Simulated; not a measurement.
## TePtS (model structure): what the settings do to the optical spectrum

Settings are changed, step by step, from a base run on TePtS (model structure). The cell was made here by substitution or stacking, whether or not such a phase is known.

Method: DFT, PBE, plane-wave PAW, default files, scalar-relativistic, independent-particle optical response without local fields.

## (1) The starting structure

The cell holds 3 atoms: 1 Pt, 1 Te and 1 S. Cell: a = 3.774 Å, b = 3.774 Å, c = 28.936 Å, α = 90.0°, β = 90.0°, γ = 120.0°. All Se replaced by S in a single layer of TePtSe. Vacuum lies along c. The height across the vacuum is the one that the program set for its solve, not the one typed.

## (2) Relaxation

The structure was built or cut out here, so it is relaxed before any spectrum is computed.

This step: DFT, PBE, plane-wave PAW, default files, scalar-relativistic, relaxation.

input.yaml reads:

```yaml
crystal:
  lattice:
    - [3.77377525, 0.0, 0.0]
    - [-1.88688762, 3.26818523, 0.0]
    - [0.0, 0.0, 18.65900517]
  atoms:
    - { symbol: Pt, position: [0.33333333, 0.66666667, 0.50311653] }
    - { symbol: Te, position: [0.0, 0.0, 0.4311888] }
    - { symbol: S, position: [0.66666667, 0.33333333, 0.5688112] }
  periodic: [true, true, false]
kpoints:
  mp_grid: { grid: [8, 8, 1] }
scf:
  occupations: { method: fermi_dirac, width: 0.05 }
hamiltonian:
  xc: pbe
  pseudopotentials: { kind: paw }
output:
  forces: true
  stress: true
relax:
  f_tol: 0.02
  max_steps: 50
  cell: {}
```

Run with:

```sh
$ dft run input.yaml --threads 4 --pin off --max-ram 8192MiB --backend cpu --events-out ev --progress --plain --runs-dir out
```

Numbers of over 12 decimals in the logs are rounded to 6 here.

The program printed:

```text
[...]
F+E_penalty+E_count = -20405.86243268 eV   max|allowed force component| = 2.344e-3 eV/Å   (the final SCF, on the basis selected at the relaxed cell)
  cell:  # Å, volume = 363.6353 Å³
    - [3.809342, -2.913958338102434e-9, 0]
    - [-1.904671, 3.298987, 0]
    - [0, 0, 28.935794]
  atoms:
    - { symbol: Pt, position: [0.333333, 0.666667, 0.325960] }
    - { symbol: Te, position: [0, 0, 0.276306] }
    - { symbol: S, position: [0.666667, 0.333333, 0.367007] }
[key lines of the parts left out:]
SCF converged after 9 iterations
Free energy (F): -20405.862433 eV
Fermi energy:    -5.019862 eV
P = ½ c Tr σ = 0.0171 N/m
```

Elapsed: 7.9 s, on 4 threads of AMD EPYC 9R45, shared host; peak memory 0.69 GiB.

With the open boundary the program solves in a cell lengthened to 28.9 Å along the normal; volumes below are of that cell.

Step by step:

| step | energy less that of the first step (eV) | largest force component (eV/Å) | volume (Å³) |
| --- | --- | --- | --- |
| 1 | 0.0000 | 1.2612 | 356.88 |
| 2 | 0.0201 | 1.2155 | 364.60 |
| 3 | -0.0753 | 0.2746 | 364.52 |
| 4 | -0.0779 | 0.0448 | 363.17 |
| 5 | -0.0781 | 0.0134 | 363.43 |
| 6 | -0.0781 | 0.0024 | 363.64 |
| 7* | -0.0784 | 0.0023 | 363.64 |

Relaxation steps marked * repeat the geometry before them on a plane-wave basis chosen anew for their cell, so energy and pressure can jump there. Relaxation step 2 was tried and not accepted.

Forces are held to the 6 operations that the run works with; a distortion that breaks them can't arise in this run.

| cell as run | before | after | change |
| --- | --- | --- | --- |
| a (Å) | 3.774 | 3.809 | +0.9 % |
| b (Å) | 3.774 | 3.809 | +0.9 % |

The atoms that moved most (Å, along periodic axes as changes of fractional coordinates times the final cell, across vacuum about the mean position):

| atom | dx | dy | dz | length |
| --- | --- | --- | --- | --- |
| Te2 | 0.000 | 0.000 | -0.050 | 0.050 |
| Pt1 | 0.000 | 0.000 | 0.044 | 0.044 |
| S3 | 0.000 | 0.000 | 0.006 | 0.006 |

Final coordinates:

```
Pt Te S
1.0
     3.80934    0.00000    0.00000
    -1.90467    3.29899    0.00000
     0.00000    0.00000   28.93579
Pt Te S
1 1 1
Cartesian
  0.0000 2.1993 9.4319
  0.0000 0.0000 7.9951
  1.9047 1.0997 10.6196
```

The relaxation ends with a largest force component of 0.0023 eV/Å.

## (3) Spectrum

The spectrum is a sum over vertical transitions between filled and empty bands at the fixed density, so many empty bands are needed.

This step: DFT, PBE, plane-wave PAW, default files, scalar-relativistic, independent-particle optical response without local fields.

input.yaml reads:

```yaml
crystal:
  lattice:
    - [3.8093422439, -2.9e-09, 0.0]
    - [-1.9046711194, 3.2989871564, 0.0]
    - [0.0, 0.0, 28.9357941462]
  atoms:
    - { symbol: Pt, position: [0.3333333333, 0.6666666667, 0.3259597467] }
    - { symbol: Te, position: [0.0, 0.0, 0.276305761] }
    - { symbol: S, position: [0.6666666667, 0.3333333333, 0.367006632] }
  periodic: [true, true, false]
kpoints:
  mp_grid: { grid: [8, 8, 1] }
scf:
  occupations: { method: fixed }
hamiltonian:
  xc: pbe
  pseudopotentials: { kind: paw }
output:
  optics:
    e_range: [0, 10]
    de: 0.05
    sigma: 0.1
    nscf_kmesh: { grid: [15, 15, 1] }
    bands: { spectra_wanted_up_to: 10 }
```

The program printed:

```text
[...]
Crystal: 3 atoms, lattice volume = 363.635 Å³
Basis set: ecut = 420 eV, 7105 PW (Γ)
Bands: 24, of which v1, the nominal top of the filled ones, is band 20 counted from 1 (19 counted from 0)
[...]
k-points: 10 of 64 (time reversal used)
[...]
SCF 1 converged in 16 iterations: F = -20405.862471 eV  dr2 = 2.38e-13
[...]
SCF converged after 16 iterations
Free energy (F): -20405.862471 eV
[...]
Fermi energy:    -5.511973 eV
[...]
(head of the table of spectra)
# eps_inf(xx yy zz) = 5.273402 5.273402 2.667354
# eps_inf_bands = all
# eps_inf_summed_bands(xx yy zz) = 5.226323 5.226323 2.614764
# eps_inf_completed(xx yy zz) = 5.273402 5.273402 2.667354
# k_sum = mesh_cells
# eps2_relative_error = 0.0012
# eps_inf_relative_error = 0.0040
# f_sum_n_eff(xx yy zz) = 19.419741 19.419741 18.755473 of n_electrons = 40.000000
# f_sum_n_eff_momentum_only(xx yy zz) = 16.294273 16.294273 15.817313
# n_bands = 51
# n_bands_set_by = photon_energy
# valid_up_to_ev = 14.505261
# evaluated_top_ev = 116.500000
# all_electron_strengths = true
# band_completion = completed
# lanczos_steps = 10
# wanted_up_to_ev = 10.000000
# change_inside_cells = 0.0012 (estimated)
```

Run time: 21 s. Hardware: 4 threads; peak memory 1.4 GiB; 79 s of CPU time.

Numbers from this step:

| Quantity | Value |
| --- | --- |
| static polarisability along x | 9.840 Å |
| onset (0.5 % absorbance, or the direct gap if higher) | 1.259 eV |
| strongest absorbance peak | 5.847 eV |
| peak absorbance | 17.71 % |
| least direct gap on the mesh | 1.259 eV |
| bands summed | 51 |
| spectra valid up to | 14.51 eV |
| program's estimate of the k-sum error in Im epsilon | 0.12 % |
| electrons in the f-sum | 19.42 |

The absorbance of the free sheet, E ∥ x or y has structure finer than the step of the table below, so its rows give means over 0.5 eV, whole bins alone (the curve runs from 0 to 10 eV). Peaks (eV: height): 1.50: 14.0, 2.75: 15.6, 3.70: 9.35, 4.75: 8.12, 5.85: 17.7, 9.10: 8.40.

The absorbance of the free sheet, E ∥ x or y by photon energy; means over each step:

photon energy (eV), absorbance of the free sheet, E ∥ x or y (%) and a bar:
```
      0.5        0.0 
      1.0        1.2 ##
      1.5       12.6 #########################
      2.0       11.8 ########################
      2.5       12.2 #########################
      3.0       13.0 ##########################
      3.5        7.7 ################
      4.0        7.2 ##############
      4.5        6.8 ##############
      5.0        7.1 ##############
      5.5       13.8 ############################
      6.0       14.8 ##############################
      6.5       13.2 ###########################
      7.0        7.8 ################
      7.5        6.0 ############
      8.0        5.4 ###########
      8.5        5.8 ############
      9.0        7.7 ################
      9.5        7.5 ###############
```

## (4) Scissors of 1 eV

The gap is opened by hand; the transitions move up and the static response falls.

input.yaml, as its differences from that of step 3:

```diff
@@ -22,2 +22,3 @@
     sigma: 0.1
+    scissors: 1.0
     nscf_kmesh: { grid: [15, 15, 1] }
```

The program printed:

```text
[...]
Crystal: 3 atoms, lattice volume = 363.635 Å³
Basis set: ecut = 420 eV, 7105 PW (Γ)
Bands: 24, of which v1, the nominal top of the filled ones, is band 20 counted from 1 (19 counted from 0)
[...]
k-points: 10 of 64 (time reversal used)
[...]
SCF 1 converged in 16 iterations: F = -20405.862471 eV  dr2 = 2.38e-13
[...]
SCF converged after 16 iterations
Free energy (F): -20405.862471 eV
[...]
Fermi energy:    -5.511973 eV
[...]
(head of the table of spectra)
# eps_inf(xx yy zz) = 3.974168 3.974168 2.337152
# eps_inf_bands = all
# eps_inf_summed_bands(xx yy zz) = 3.921514 3.921514 2.276102
# eps_inf_completed(xx yy zz) = 3.974168 3.974168 2.337152
# k_sum = mesh_cells
# eps2_relative_error = 0.0012
# eps_inf_relative_error = 0.0040
# f_sum_n_eff(xx yy zz) = 18.664697 18.664697 17.805715 of n_electrons = 40.000000
# f_sum_n_eff_momentum_only(xx yy zz) = 15.701852 15.701852 15.064391
# n_bands = 46
# n_bands_set_by = photon_energy
# valid_up_to_ev = 14.246675
# evaluated_top_ev = 115.500000
# all_electron_strengths = true
# band_completion = completed
# lanczos_steps = 12
# wanted_up_to_ev = 10.000000
# change_inside_cells = 0.0017 (estimated)
```

Elapsed: 20 s, on 4 threads; peak memory 1.4 GiB.

Numbers from this step:

* static polarisability along x: 6.848 Å
* onset (0.5 % absorbance, or the direct gap if higher): 2.259 eV
* strongest absorbance peak: 2.499 eV
* peak absorbance: 21.05 %
* least direct gap on the mesh: 2.259 eV
* bands summed: 46
* spectra valid up to: 14.25 eV
* electrons in the f-sum: 18.66

The runs together. The absorbance of the free sheet by photon energy; read off at these points:

| photon energy (eV) | base run (%) | scissors of 1 eV (%) |
| --- | --- | --- |
| 0.750 | 0 | 0 |
| 1.000 | 0.0101 | 0 |
| 1.250 | 8.42 | 0 |
| 1.500 | 14.0 | 0 |
| 1.750 | 12.8 | 0 |
| 2.000 | 11.9 | 0.0200 |
| 2.250 | 10.1 | 14.0 |
| 2.500 | 11.5 | 21.1 |
| 2.750 | 15.6 | 18.6 |
| 3.000 | 14.0 | 16.7 |
| 3.250 | 8.53 | 14.0 |
| 3.500 | 6.88 | 15.4 |
| 3.700 | 9.35 | 20.0 |
| 3.750 | 9.16 | 20.0 |
| 4.000 | 5.78 | 17.8 |
| 4.250 | 6.71 | 10.8 |
| 4.500 | 6.61 | 8.66 |
| 4.750 | 8.12 | 11.3 |
| 5.000 | 4.62 | 7.12 |
| 5.250 | 11.7 | 8.16 |
| 5.500 | 14.5 | 7.96 |
| 5.750 | 16.5 | 9.66 |
| 5.850 | 17.7 | 6.44 |
| 6.000 | 14.2 | 5.49 |
| 6.250 | 12.8 | 13.6 |
| 6.500 | 13.5 | 16.6 |
| 6.600 | 14.4 | 17.5 |
| 6.750 | 11.7 | 18.7 |
| 6.850 | 8.89 | 20.1 |
| 7.000 | 7.52 | 16.1 |
| 7.250 | 6.30 | 14.5 |
| 7.500 | 5.69 | 15.2 |
| 7.750 | 5.84 | 13.1 |
| 8.000 | 5.16 | 8.49 |
| 8.250 | 5.98 | 7.10 |
| 8.500 | 5.40 | 6.40 |
| 8.750 | 7.08 | 6.53 |
| 9.000 | 7.88 | 5.76 |
| 9.250 | 7.57 | 6.66 |
| 9.500 | 7.64 | 5.99 |
| 9.750 | 7.49 | 7.82 |
| 10.000 | 8.07 | 8.67 |

The static polarisability goes from 9.84 to 6.85 Å, the least direct gap goes from 1.26 to 2.26 eV, the onset goes from 1.26 to 2.26 eV and the strongest peak, at 5.85 eV before, now lies at 2.50 eV, at about the same cost.

## (5) One more variant

In this try the input is made faulty on purpose, to show what that does.

input.yaml, as its differences from that of step 4:

```diff
@@ -14,2 +14,3 @@
   occupations: { method: fixed }
+  max_iter: 60
 hamiltonian:
@@ -22,4 +23,4 @@
     sigma: 0.1
-    scissors: 1.0
     nscf_kmesh: { grid: [15, 15, 1] }
     bands: { spectra_wanted_up_to: 10 }
+    scissors: -8.0
```

The program printed:

```text
Engine: dft, x86_64-unknown-linux-gnu
Pseudopotentials: kind: paw
Pseudopotential: Pt, paw, valence charge 18, recommended cutoff 420 eV (normal), Pt.paw
Pseudopotential: Te, paw, valence charge 16, recommended cutoff 420 eV (normal), Te.paw
Pseudopotential: S, paw, valence charge 6, recommended cutoff 420 eV (normal), S.paw
Functional definition: PBE
  parameter kappa = 0.804
  parameter beta = 0.066725
  exchange = pbe_x(kappa = kappa, mu = beta*pi^2/3)
  correlation = pbe_c(beta = beta)
Crystal: 3 atoms, lattice volume = 363.635 Å³
Basis set: ecut = 420 eV, 7105 PW (Γ)
Bands: 24, of which v1, the nominal top of the filled ones, is band 20 counted from 1 (19 counted from 0)
Symmetry: 6 space group operations
Space group: P3m1 (ITA 156), of the structure as read, at distance tolerance 7.1e-5 Å
k-points: 10 of 64 (time reversal used)
Non-local potential: Pt, projectors of the file, l = 0: 3, l = 1: 2, l = 2: 2, l = 3: 1
Non-local potential: Te, projectors of the file, l = 0: 2, l = 1: 2, l = 2: 2, l = 3: 2
Non-local potential: S, projectors of the file, l = 0: 2, l = 1: 2, l = 2: 2
PAW form: soft (Blöchl's): semilocal exchange-correlation on the pseudo side does not see the compensation charge
PAW one-centre angular grid: Pt, 590 points (default); XC on 64 Gauss nodes
PAW one-centre angular grid: Te, 590 points (default); XC on 64 Gauss nodes
PAW one-centre angular grid: S, 110 points (default); XC on 64 Gauss nodes
Initial density: superposition of atomic densities (neutral atoms: chi_scale 0, normalization atom), corrected by the library's trained network
Initial wavefunctions: pseudopotential atomic-orbital guess
Functional: x = pbe(κ = 0.804, μ = 0.219515), c = pbe(β = 0.066725)
SCF iter   1: F=—  HF=-20405.861851 eV  |F-HF|=—  |Δ(HF+E_count)|=         —  Δρ=1.51e-3  dr2=9.36e-3  ethr=1.77e-3  ⟨swp⟩=8.0  Hψ=1365  notcnv=0  defer=20
preconditioner: auto → none  [insulator: Δε(μ)=0.992 eV  Ē_g=8.204 eV  n_scr=16 (ndim 8)  ℏωp=9.1 eV  f_vac=0.776  ε∞_Penn≈2.2]
SCF iter   2: F=—  HF=-20405.869148 eV  |F-HF|=—  |Δ(HF+E_count)|=   7.30e-3  Δρ=1.48e-3  dr2=8.61e-2  ethr=2.34e-5  ⟨swp⟩=5.2  Hψ=744  notcnv=0  defer=20
SCF iter   3: F=—  HF=-20405.865766 eV  |F-HF|=—  |Δ(HF+E_count)|=   3.38e-3  Δρ=1.11e-3  dr2=4.60e-2  ethr=2.34e-5  ⟨swp⟩=5.3  Hψ=574  notcnv=0  defer=20
SCF iter   4: F=—  HF=-20405.863095 eV  |F-HF|=—  |Δ(HF+E_count)|=   2.67e-3  Δρ=6.53e-4  dr2=1.04e-2  ethr=2.34e-5  ⟨swp⟩=3.0  Hψ=303  notcnv=0  defer=20
SCF iter   5: F=—  HF=-20405.862399 eV  |F-HF|=—  |Δ(HF+E_count)|=   6.96e-4  Δρ=2.17e-4  dr2=5.23e-4  ethr=2.34e-5  ⟨swp⟩=2.9  Hψ=331  notcnv=0  defer=20
SCF iter   6: F=—  HF=-20405.862505 eV  |F-HF|=—  |Δ(HF+E_count)|=   1.06e-4  Δρ=8.14e-5  dr2=5.81e-5  ethr=1.31e-6  ⟨swp⟩=3.4  Hψ=469  notcnv=0  defer=20
[...]
SCF iter  15: F=—  HF=-20405.862471 eV  |F-HF|=—  |Δ(HF+E_count)|=  1.46e-11  Δρ=3.26e-8  dr2=1.23e-11  ethr=1.00e-12  ⟨swp⟩=1.5  Hψ=269  notcnv=0  defer=20
SCF iter  16: F=-20405.862471 eV  HF=-20405.862471 eV  |F-HF|=5.46e-11  |Δ(HF+E_count)|=  5.09e-11  Δρ=8.53e-9  dr2=2.38e-13  ethr=1.00e-12  ⟨swp⟩=18.2  Hψ=1363  notcnv=0
SCF 1 converged in 16 iterations: F = -20405.862471 eV  dr2 = 2.38e-13
[...]
NSCF: frozen V_eff on 27 k-points
WARN: output.optics: the band pass at 106 bands failed: optics analysis refused: output.optics.scissors = -8 eV cannot be applied: the least direct gap is 1.259142 eV, at k = (0.000000, 0.200000, 0.000000) in fractional coordinates (k-point 3, solve channel 0, both counted from 0), and the shift would move that transition to zero photon energy or below. Give a shift above -1.259142 eV, or none. The run goes on with spectra that are summed over 24 bands without it; where that sum gives spectra that were to be completed, the notice optics_band_completion says what they give
NSCF: frozen V_eff on 27 k-points
WARN: output.optics: not made: optics analysis refused: output.optics.scissors = -8 eV cannot be applied: the least direct gap is 1.259142 eV, at k = (0.000000, 0.200000, 0.000000) in fractional coordinates (k-point 3, solve channel 0, both counted from 0), and the shift would move that transition to zero photon energy or below. Give a shift above -1.259142 eV, or none. The run goes on to what it still can, and will not end as completed
SCF converged after 16 iterations
Free energy (F): -20405.862471 eV
Harris-Foulkes:  -20405.862471 eV  (|F-HF|=5.46e-11)
Internal energy: -20405.862471 eV  (E = F + TS)
E sigma→0 (E₀):  -20405.862471 eV
Fermi energy:    -5.511973 eV
--- Per-component energies (eV) ---
  E_band       = -1205.009202
  E_kinetic    = 923.052963
  E_local      = -72698.238538  (includes V_loc(G=0)·N_el)
  E_nonlocal   = -82.971653
  E_hartree    = 35910.071646
  E_xc         = -482.401774
  E_vxc        = -493.336019  (∫ρ·V_xc dr)
  E_paw        = -14716.595334  (= ΣΔE_a)
  E_vpaw       = -673.659280  (= ΣTr[D̂ρ^β])
  E_aug_tail   = 0.000017  (compensation charges beyond the density's cutoff)
  E_ewald      = 30741.220202
  E_smearing   = -0.000000  (= −TS)
  E_closure    = 0.000000  (closes the sum)
  Σ components = -20405.862471   (vs F -20405.862471, Δ=0.00e0)
--- Band table (eV; the first three rows and the last of 10) ---
  k-point 0: bands = [... 16 lower, -7.1915, -5.9738, -5.6181, -5.6181, -2.7001 (-2.7001°), -2.7001 (-2.7001°), -1.6274, -0.5944]
  k-point 1: bands = [... 16 lower, -7.4361, -6.1407, -5.6767, -5.5765, -3.6476, -2.9441, -1.2623, -0.2233]
  k-point 2: bands = [... 16 lower, -7.8875, -6.4819, -6.0798, -5.7299, -4.4027, -3.1708, -0.5949, -0.4602]
  k-point 9: bands = [... 16 lower, -8.4331, -7.6419, -6.9930, -6.4875, -4.5257, -3.4141, -0.4886, 1.4835]
  ° read free of the cell's end (the report's vacuum.weakly_bound_levels)
Error: optics analysis refused: output.optics.scissors = -8 eV cannot be applied: the least direct gap is 1.259142 eV, at k = (0.000000, 0.200000, 0.000000) in fractional coordinates (k-point 3, solve channel 0, both counted from 0), and the shift would move that transition to zero photon energy or below. Give a shift above -1.259142 eV, or none
```

It took 19 s on 4 threads; peak memory 1.4 GiB.

The run ended with an error after its SCF cycle had converged; no result of it is taken.

The program's message: “Error: optics analysis refused: output.optics.scissors = -8 eV cannot be applied: the least direct gap is 1.259142 eV, at k = (0.000000, 0.200000, 0.000000) in fractional coordinates (k-point 3, solve …”

The fault put into the input: a negative scissors shift larger than the direct gap (output.optics.scissors = -8.0).

The cure is to go back to the base run's input.

(Part 1 of 2 ends here.)

[Logs are printed without paths, hosts, clocks, repeated set-up lines and the standing remarks that a program may print on its own settings, such as how far it seeks lower states.]

[Hosts, paths, dates, database ids (printed as entryN), source tags and the programs' standing remarks are cut or masked in the printed files.]
